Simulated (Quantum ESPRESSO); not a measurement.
Entries from a set of simulations; values are calculated unless marked as measured.

## MgS (Niningerite): modes at Γ and the response to a field

Symmetry: Fm-3m, No. 225, cubic system. Conventional cell: a = 5.228 Å, b = 5.228 Å, c = 5.228 Å, α = 90.00°, β = 90.00°, γ = 90.00°. Mg has 6 S at 2.61 Å nearest. Nearest to S lie 6 Mg at 2.61 Å. Farther neighbours and most contacts between anions are not listed.

```
method                                                                 : DFT PBE, scalar-relativistic, plane waves, GBRV ultrasoft pseudopotentials
program                                                                : Quantum ESPRESSO 7.5
settings of one run                                                    : cutoff 55 Ry, 8×8×8 k-mesh, fixed occupations, response threshold 1.00e-18, field response on, q point (0, 0, 0)
notes                                                                  : These are harmonic frequencies at zero temperature: anharmonic shifts and linewidths and thermal expansion are left out.
space group after relaxation                                           : Fm-3m
volume per atom                                                        : 17.9 Å³
gap on the k-mesh                                                      : 2.76 eV
highest optical zone-centre mode (no LO-TO term)                       : 225.1 cm⁻¹
highest mode moved by the LO-TO term                                   : 389.2 cm⁻¹
mean high-frequency dielectric constant                                : 5.46
largest Born charge in size (third of the trace)                       : 2.35 e
mean static dielectric constant                                        : 16.3
imaginary optical modes at the zone centre (no q mesh in this session) : none
```

At the PBE level the optical modes of MgS (Niningerite) at the zone centre (no LO-TO term) lie at 225 cm⁻¹. Along the directions run, the highest mode that the macroscopic field moves lies at 389 cm⁻¹.

Measured cost of this study's runs, whether or not they are used above (PBE, MgS, 2 atoms), on shared hosts:

| program | run | k-mesh | cutoff | hardware | runs | wall time |
| --- | --- | --- | --- | --- | --- | --- |
| Quantum ESPRESSO's pw.x | SCF | 6×6×6 | 55 Ry | 4 MPI ranks of Intel Xeon Platinum 8375C at 2.90GHz (Ice Lake) | 1 | 4.2 s |
| Quantum ESPRESSO's pw.x | cell relaxation | 8×8×8 | 66 Ry | 4 MPI ranks of Intel Xeon Platinum 8375C at 2.90GHz (Ice Lake) | 1 | 26 s |
| Quantum ESPRESSO's pw.x | SCF | 8×8×8 | 55 Ry | 4 MPI ranks of Intel Xeon Platinum 8375C at 2.90GHz (Ice Lake) | 6 | 5.2 to 6.4 s each |
| Quantum ESPRESSO's ph.x | phonons by linear response | 8×8×8 | 55 Ry | 4 MPI ranks of Intel Xeon Platinum 8375C at 2.90GHz (Ice Lake) | 5 | 68 to 74 s each |
| Quantum ESPRESSO's dynmat.x | zone-centre modes, IR and Raman | 8×8×8 | 55 Ry | 1 thread of Intel Xeon Platinum 8375C at 2.90GHz (Ice Lake) | 2 | 0.56 s each |

Each time is that of one step. Some steps read the files of earlier runs, which need not all be listed here.

[Host names and launcher messages were left out of these logs when they were recorded.]

[Logs are printed without paths, hosts, clocks, repeated set-up lines and the standing remarks that a program may print on its own settings, such as how far it seeks lower states.]

[Hosts, paths, dates, database ids (printed as entryN), source tags and the programs' standing remarks are cut or masked in the printed files.]
